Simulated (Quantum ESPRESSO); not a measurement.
## PtSe2 (Sudovikovite): what a setting does to the phonons

Aim: how the phonons of PtSe2 (Sudovikovite) move with one setting, and at what cost.

Method: DFT LDA, scalar-relativistic, plane waves, JTH PAW pseudopotentials, in Quantum ESPRESSO 7.5.

The database entry behind the starting cell has ideal inner coordinates that were not refined, so it need not match the best structure at ambient conditions.

## (1) The starting structure

Symmetry: P-3m1, No. 164, trigonal system. The conventional cell has a = 3.724 Å, b = 3.724 Å, c = 5.062 Å, α = 90.00°, β = 90.00°, γ = 120.00°. Nearest to Pt lie 6 Se at 2.49 Å. Nearest to Se lie 3 Pt at 2.49 Å. Farther neighbours and most contacts between anions are not listed.

Coordinates:

```cif
data_structure
_symmetry_space_group_name_H-M 'P-3m1'
_symmetry_Int_Tables_number 164
_cell_length_a 3.7240
_cell_length_b 3.7240
_cell_length_c 5.0620
_cell_angle_alpha 90.000
_cell_angle_beta 90.000
_cell_angle_gamma 120.000
_cell_volume 60.80
loop_
_atom_site_label
_atom_site_type_symbol
_atom_site_symmetry_multiplicity
_atom_site_Wyckoff_symbol
_atom_site_fract_x
_atom_site_fract_y
_atom_site_fract_z
_atom_site_occupancy
Pt1 Pt 1 a 0.00000 0.00000 0.00000 1
Se1 Se 2 d 0.33333 0.66667 0.25000 1
```

## (2) A first look

Before anything dear is run, a loose run with smearing shows whether this is a metal and how far the cell is from rest.

File probe.in:

```
&CONTROL
  calculation = 'scf'
  prefix      = 'x'
  outdir      = './tmp'
  pseudo_dir  = './pseudo'
  tprnfor     = .true.
  tstress     = .true.
  verbosity   = 'high'
/
&SYSTEM
  ibrav       = 0
  nat         = 3
  ntyp        = 2
  ecutwfc     = 40.0
  ecutrho     = 200.0
  occupations = 'smearing'
  smearing    = 'gaussian'
  degauss     = 0.01
/
&ELECTRONS
  conv_thr         = 1.0d-07
  mixing_beta      = 0.7
  electron_maxstep = 100
/
ATOMIC_SPECIES
 Pt    195.0840  Pt.upf
 Se     78.9710  Se.upf
CELL_PARAMETERS angstrom
     3.724000000    0.000000000    0.000000000
    -1.862000000    3.225078600    0.000000000
     0.000000000    0.000000000    5.062000000
ATOMIC_POSITIONS crystal
 Pt     0.000000000   0.000000000   0.000000000
 Se     0.333333330   0.666666670   0.250000000
 Se     0.666666670   0.333333330   0.750000000
K_POINTS automatic
 6 6 4 0 0 0
```

The run is started by

```bash
OMP_NUM_THREADS=1 mpirun -n 4 pw.x -nk 4 -in probe.in > probe.out
```

What it wrote:

```text
[banners, grids, parts of the stress and lines that vanish by symmetry left out]
Program PWSCF v.7.5
     file Pt.upf: wavefunction(s)  6S 0S 6P 0P 5D 0D renormalized
     file Se.upf: wavefunction(s)  0S 4P 0P renormalized
[...]
kinetic-energy cutoff     =      40.0000  Ry
     charge density cutoff     =     200.0000  Ry
     scf convergence threshold =      1.0E-07
[...]
Exchange-correlation= SLA PW NOGX NOGC
                           (   1   4   0   0   0   0   0)
[...]
12 Sym. Ops., with inversion, found
[...]
(     0          1          0      )
                  (     0          0          1      )
[...]
(  0.0000000  1.0000000  0.0000000 )
                  (  0.0000000  0.0000000  1.0000000 )
[...]
(    -1         -1          0      )
[...]
(    -1          0          0      )
                  (     0          0          1      )
[...]
( -0.8660254 -0.5000000  0.0000000 )
                  (  0.0000000  0.0000000  1.0000000 )
[...]
number of k points=    24  Gaussian smearing, width (Ry)=  0.0100
[...]
End of self-consistent calculation
[...]
the Fermi energy is     9.6958 ev
!    total energy              =   -1092.75810163 Ry
[...]
convergence has been achieved in   9 iterations
[...]
atom    1 type  1   force =    -0.00000000    0.00000000    0.00000000
     atom    2 type  2   force =    -0.00000000   -0.00000000    0.00968742
     atom    3 type  2   force =     0.00000000    0.00000000   -0.00968742
[...]
Total force =     0.013700     Total SCF correction =     0.000074
[...]
total   stress  (Ry/bohr**3)                   (kbar)     P=       -1.72
[...]
XML data file, charge density, pseudopotentials, collected wavefunctions

   JOB DONE.
```

It took 4.8 s on 4 MPI ranks of Arm Neoverse V1, shared host; 19 s of CPU time.

Numbers from this step:

- volume per atom: 20.27 Å³
- pressure: -0.1720 GPa
- gap on the k-mesh: 0 eV

No gap opens on this mesh, so smearing is kept; the start stands at -0.17 GPa.

## (3) Relaxing the cell and atoms

The relaxation runs at a cutoff a fifth above that of the response, since stress converges more slowly with the basis than frequencies do. Forces and stress are brought to rest with tight thresholds.

File relax.in:

```
&CONTROL
  calculation   = 'vc-relax'
  prefix        = 'x'
  outdir        = './tmp'
  pseudo_dir    = './pseudo'
  tprnfor       = .true.
  tstress       = .true.
  forc_conv_thr = 2.0d-05
  etot_conv_thr = 1.0d-07
  nstep         = 40
/
&SYSTEM
  ibrav       = 0
  nat         = 3
  ntyp        = 2
  ecutwfc     = 48
  ecutrho     = 240.0
  occupations = 'smearing'
  smearing    = 'mv'
  degauss     = 0.02
/
&ELECTRONS
  conv_thr         = 1.0d-11
  mixing_beta      = 0.7
  electron_maxstep = 100
/
&IONS
/
&CELL
  press_conv_thr = 0.2
/
ATOMIC_SPECIES
 Pt    195.0840  Pt.upf
 Se     78.9710  Se.upf
CELL_PARAMETERS angstrom
     3.724000000    0.000000000    0.000000000
    -1.862000000    3.225078600    0.000000000
     0.000000000    0.000000000    5.062000000
ATOMIC_POSITIONS crystal
 Pt     0.000000000   0.000000000   0.000000000
 Se     0.333333330   0.666666670   0.250000000
 Se     0.666666670   0.333333330   0.750000000
K_POINTS automatic
 12 12 8 0 0 0
```

The run is started by

```bash
OMP_NUM_THREADS=1 mpirun -n 4 pw.x -nk 4 -in relax.in > relax.out
```

What it wrote:

```text
[banners, grids, parts of the stress and lines that vanish by symmetry left out]
[banner, memory and clock lines left out]
Program PWSCF v.7.5

[...]
kinetic-energy cutoff     =      48.0000  Ry
     charge density cutoff     =     240.0000  Ry
     scf convergence threshold =      1.0E-11
[...]
energy convergence thresh.=      1.0E-07
     force convergence thresh. =      2.0E-05
     press convergence thresh. =      2.0E-01
     Exchange-correlation= SLA PW NOGX NOGC
                           (   1   4   0   0   0   0   0)
[...]
12 Sym. Ops., with inversion, found
[...]
number of k points=   131  Marzari-Vanderbilt smearing, width (Ry)=  0.0200
[...]
End of self-consistent calculation
[...]
the Fermi energy is     9.6781 ev
!    total energy              =   -1092.75800251 Ry
[...]
convergence has been achieved in  13 iterations
[...]
atom    1 type  1   force =     0.00000000   -0.00000000    0.00000000
     atom    2 type  2   force =     0.00000000    0.00000000    0.00837602
     atom    3 type  2   force =    -0.00000000    0.00000000   -0.00837602
     Total force =     0.011845     Total SCF correction =     0.000000
[...]
total   stress  (Ry/bohr**3)                   (kbar)     P=       -1.39
[...]
number of bfgs steps    =   0
[...]
CELL_PARAMETERS (angstrom)
[...]
ATOMIC_POSITIONS (crystal)
Pt               0.0000000000       -0.0000000000        0.0000000000
Se               0.3333333300        0.6666666700        0.2508756223
Se               0.6666666700        0.3333333300        0.7491243777
[...]
New effective cutoffs (rho, wfc):  240.17   48.16
[...]
End of self-consistent calculation
[...]
the Fermi energy is     9.6824 ev
!    total energy              =   -1092.75819011 Ry
[...]
convergence has been achieved in   9 iterations
[...]
atom    1 type  1   force =    -0.00000000    0.00000000    0.00000000
     atom    2 type  2   force =     0.00000000    0.00000000    0.00683320
     atom    3 type  2   force =    -0.00000000   -0.00000000   -0.00683320
     Total force =     0.009664     Total SCF correction =     0.000002
[...]
total   stress  (Ry/bohr**3)                   (kbar)     P=       -4.08
[...]
number of bfgs steps    =   1
[...]
WARNING: bfgs curvature condition failed, Theta= 0.901
[...]
CELL_PARAMETERS (angstrom)
[...]
ATOMIC_POSITIONS (crystal)
Pt               0.0000000000        0.0000000000        0.0000000000
[...]
New effective cutoffs (rho, wfc):  241.10   48.45
[...]
End of self-consistent calculation
[...]
the Fermi energy is     9.7131 ev
!    total energy              =   -1092.75844736 Ry
[...]
convergence has been achieved in   8 iterations
[...]
atom    1 type  1   force =     0.00000000   -0.00000000    0.00000000
     atom    2 type  2   force =     0.00000000    0.00000000    0.00542880
     atom    3 type  2   force =    -0.00000000   -0.00000000   -0.00542880
     Total force =     0.007677     Total SCF correction =     0.000001
[...]
total   stress  (Ry/bohr**3)                   (kbar)     P=       -5.96
[...]
number of bfgs steps    =   2
[...]
CELL_PARAMETERS (angstrom)
[...]
ATOMIC_POSITIONS (crystal)
[...]
!    total energy              =   -1092.76064330 Ry
[...]
convergence has been achieved in   7 iterations
[...]
Total force =     0.000043     Total SCF correction =     0.000000
[...]
total   stress  (Ry/bohr**3)                   (kbar)     P=        0.14
[...]
number of bfgs steps    =  11
[...]
the Fermi energy is    10.4572 ev
!    total energy              =   -1092.76064340 Ry
[...]
convergence has been achieved in   6 iterations
[...]
Total force =     0.000064     Total SCF correction =     0.000000
[...]
total   stress  (Ry/bohr**3)                   (kbar)     P=        0.11
[...]
number of bfgs steps    =  12
[...]
New effective cutoffs (rho, wfc):  268.42   54.39
[...]
the Fermi energy is    10.4571 ev
!    total energy              =   -1092.76064341 Ry
[...]
convergence has been achieved in   7 iterations
[...]
atom    2 type  2   force =    -0.00000000   -0.00000000    0.00002093
     atom    3 type  2   force =     0.00000000    0.00000000   -0.00002093
     Total force =     0.000030     Total SCF correction =     0.000000
[...]
total   stress  (Ry/bohr**3)                   (kbar)     P=        0.06
[...]
number of bfgs steps    =  13
[...]
small trust_radius: resetting bfgs history
[...]
CELL_PARAMETERS (angstrom)
[...]
ATOMIC_POSITIONS (crystal)
[...]
New effective cutoffs (rho, wfc):  268.42   54.39
[...]
End of self-consistent calculation
[...]
the Fermi energy is    10.4566 ev
!    total energy              =   -1092.76064342 Ry
[...]
convergence has been achieved in   8 iterations
[...]
atom    1 type  1   force =    -0.00000000    0.00000000    0.00000000
     atom    2 type  2   force =    -0.00000000   -0.00000000    0.00000348
     atom    3 type  2   force =     0.00000000    0.00000000   -0.00000348
     Total force =     0.000005     Total SCF correction =     0.000000
[...]
total   stress  (Ry/bohr**3)                   (kbar)     P=        0.01
[...]
bfgs converged in  15 scf cycles and  14 bfgs steps
[...]
End of BFGS Geometry Optimization
     Final enthalpy           =   -1092.7606434164 Ry
     File ./tmp/x.bfgs deleted, as requested
[...]
CELL_PARAMETERS (angstrom)
[...]
ATOMIC_POSITIONS (crystal)
[...]
Se               0.3333333300        0.6666666700        0.2657378059
Se               0.6666666700        0.3333333300        0.7342621941
[...]
Final scf calculation at the relaxed structure.
[...]
kinetic-energy cutoff     =      48.0000  Ry
     charge density cutoff     =     240.0000  Ry
     scf convergence threshold =      1.0E-13
[...]
press convergence thresh. =      2.0E-01
     Exchange-correlation= SLA PW NOGX NOGC
                           (   1   4   0   0   0   0   0)
[...]
12 Sym. Ops., with inversion, found
[...]
number of k points=   131  Marzari-Vanderbilt smearing, width (Ry)=  0.0200
[...]
c_bands:  1 eigenvalues not converged
     c_bands:  1 eigenvalues not converged
     c_bands:  1 eigenvalues not converged
     c_bands:  1 eigenvalues not converged
[...]
c_bands:  1 eigenvalues not converged
     c_bands:  5 eigenvalues not converged
[...]
End of self-consistent calculation
[...]
the Fermi energy is    10.4566 ev
!    total energy              =   -1092.76063056 Ry
[...]
convergence has been achieved in  25 iterations
[...]
atom    1 type  1   force =    -0.00000000    0.00000000    0.00000000
     atom    2 type  2   force =    -0.00000000    0.00000000    0.00000526
     atom    3 type  2   force =    -0.00000000   -0.00000000   -0.00000526
     Total force =     0.000007     Total SCF correction =     0.000000
[...]
total   stress  (Ry/bohr**3)                   (kbar)     P=        0.06
[...]
XML data file, charge density, pseudopotentials, collected wavefunctions
```

Run time: 5.2 min. Hardware: 4 MPI ranks; 21 min of CPU time.

Step by step:

| step | energy less that of the first step (eV) | largest force (eV/Å) | pressure (GPa) | volume (Å³) |
| --- | --- | --- | --- | --- |
| 1 | 0.0000 | 0.2154 | -0.14 | 60.80 |
| 2 | -0.0026 | 0.1757 | -0.41 | 60.75 |
| 3 | -0.0061 | 0.1396 | -0.60 | 60.61 |
| 4 | -0.0106 | 0.1057 | -0.71 | 60.35 |
| 5 | -0.0167 | 0.0694 | -0.76 | 59.96 |
| 6 | -0.0243 | 0.0267 | -0.71 | 59.36 |
| 7 | -0.0323 | 0.0284 | -0.47 | 58.48 |
| 8 | -0.0348 | 0.0907 | 0.06 | 57.40 |
| 9 | -0.0353 | 0.0589 | -0.08 | 57.69 |
| 10 | -0.0356 | 0.0412 | -0.07 | 57.73 |
| 11 | -0.0358 | 0.0200 | -0.03 | 57.72 |
| 12 | -0.0359 | 0.0008 | 0.01 | 57.70 |
| 13 | -0.0359 | 0.0012 | 0.01 | 57.69 |
| 14 | -0.0359 | 0.0005 | 0.01 | 57.69 |
| 15 | -0.0359 | 0.0001 | 0.00 | 57.69 |
| 16 | -0.0358 | 0.0001 | 0.01 | 57.69 |

| conventional cell, symmetrised | before | after | change |
| --- | --- | --- | --- |
| a (Å) | 3.724 | 3.744 | +0.5 % |
| b (Å) | 3.724 | 3.744 | +0.5 % |
| c (Å) | 5.062 | 4.752 | -6.1 % |
| volume (Å³/atom) | 20.27 | 19.23 | -5.1 % |

The atoms that moved most (Å, as changes of fractional coordinates times the final cell):

| atom | dx | dy | dz | length |
| --- | --- | --- | --- | --- |
| Se2 | 0.000 | 0.000 | 0.075 | 0.075 |
| Se3 | 0.000 | 0.000 | -0.075 | 0.075 |

The relaxed structure:

```xyz
3
Lattice="3.7441 0.0000 0.0000 -1.8720 3.2425 0.0000 0.0000 0.0000 4.7522" Properties=species:S:1:pos:R:3 pbc="T T T"
Pt    0.0000    0.0000    0.0000
Se    0.0000    2.1616    1.2628
Se    1.8720    1.0808    3.4894
```

The last row of the table of steps is pw.x's closing run on a basis chosen anew for the final cell, so its energy can jump.

Read from the output:

- volume per atom: 19.23 Å³
- pressure: 0.005667 GPa

The volume changes by -5.1 % from the cell with which this run began.

## (4) Ground state

The response is built on this ground state, so it is converged far tighter than an energy would need. Smearing stays on, as the first look found no gap above 0.3 eV.

File scf.in:

```
&CONTROL
  calculation = 'scf'
  prefix      = 'x'
  outdir      = './tmp'
  pseudo_dir  = './pseudo'
  tprnfor     = .true.
  tstress     = .true.
/
&SYSTEM
  ibrav       = 0
  nat         = 3
  ntyp        = 2
  ecutwfc     = 40.0
  ecutrho     = 200.0
  occupations = 'smearing'
  smearing    = 'mv'
  degauss     = 0.02
/
&ELECTRONS
  conv_thr         = 1.0d-12
  mixing_beta      = 0.7
  electron_maxstep = 100
/
ATOMIC_SPECIES
 Pt    195.0840  Pt.upf
 Se     78.9710  Se.upf
CELL_PARAMETERS angstrom
     3.744064687    0.000000000    0.000000000
    -1.872032344    3.242455132    0.000000000
     0.000000000    0.000000000    4.752239874
ATOMIC_POSITIONS crystal
 Pt     0.000000000   0.000000000   0.000000000
 Se     0.333333333   0.666666667   0.265737806
 Se     0.666666667   0.333333333   0.734262194
K_POINTS automatic
 12 12 8 0 0 0
```

The run is started by

```bash
OMP_NUM_THREADS=1 mpirun -n 4 pw.x -nk 4 -in scf.in > scf.out
```

What it wrote:

```text
[banners, grids, parts of the stress and lines that vanish by symmetry left out]
[banner, memory and clock lines left out]
Program PWSCF v.7.5

[...]
kinetic-energy cutoff     =      40.0000  Ry
     charge density cutoff     =     200.0000  Ry
     scf convergence threshold =      1.0E-12
[...]
Exchange-correlation= SLA PW NOGX NOGC
                           (   1   4   0   0   0   0   0)
[...]
12 Sym. Ops., with inversion, found
[...]
number of k points=   131  Marzari-Vanderbilt smearing, width (Ry)=  0.0200
[...]
End of self-consistent calculation
[...]
the Fermi energy is    10.4569 ev
!    total energy              =   -1092.76050219 Ry
[...]
convergence has been achieved in  13 iterations
[...]
atom    1 type  1   force =     0.00000000   -0.00000000    0.00000000
     atom    2 type  2   force =    -0.00000000   -0.00000000    0.00002716
     atom    3 type  2   force =     0.00000000    0.00000000   -0.00002716
     Total force =     0.000038     Total SCF correction =     0.000000
[...]
total   stress  (Ry/bohr**3)                   (kbar)     P=       -0.40
[...]
XML data file, charge density, pseudopotentials, collected wavefunctions
```

The job ended after 24 s (4 MPI ranks).

Read from the output:

```yaml
pressure: -0.04 GPa
```

The cell stands at -0.04 GPa, close enough for phonons.

[end of part 1 of 7]

[Host names and launcher messages were left out of these logs when they were recorded.]

[Logs are printed without paths, hosts, clocks, repeated set-up lines and the standing remarks that a program may print on its own settings, such as how far it seeks lower states.]

[Hosts, paths, dates, database ids (printed as entryN), source tags and the programs' standing remarks are cut or masked in the printed files.]
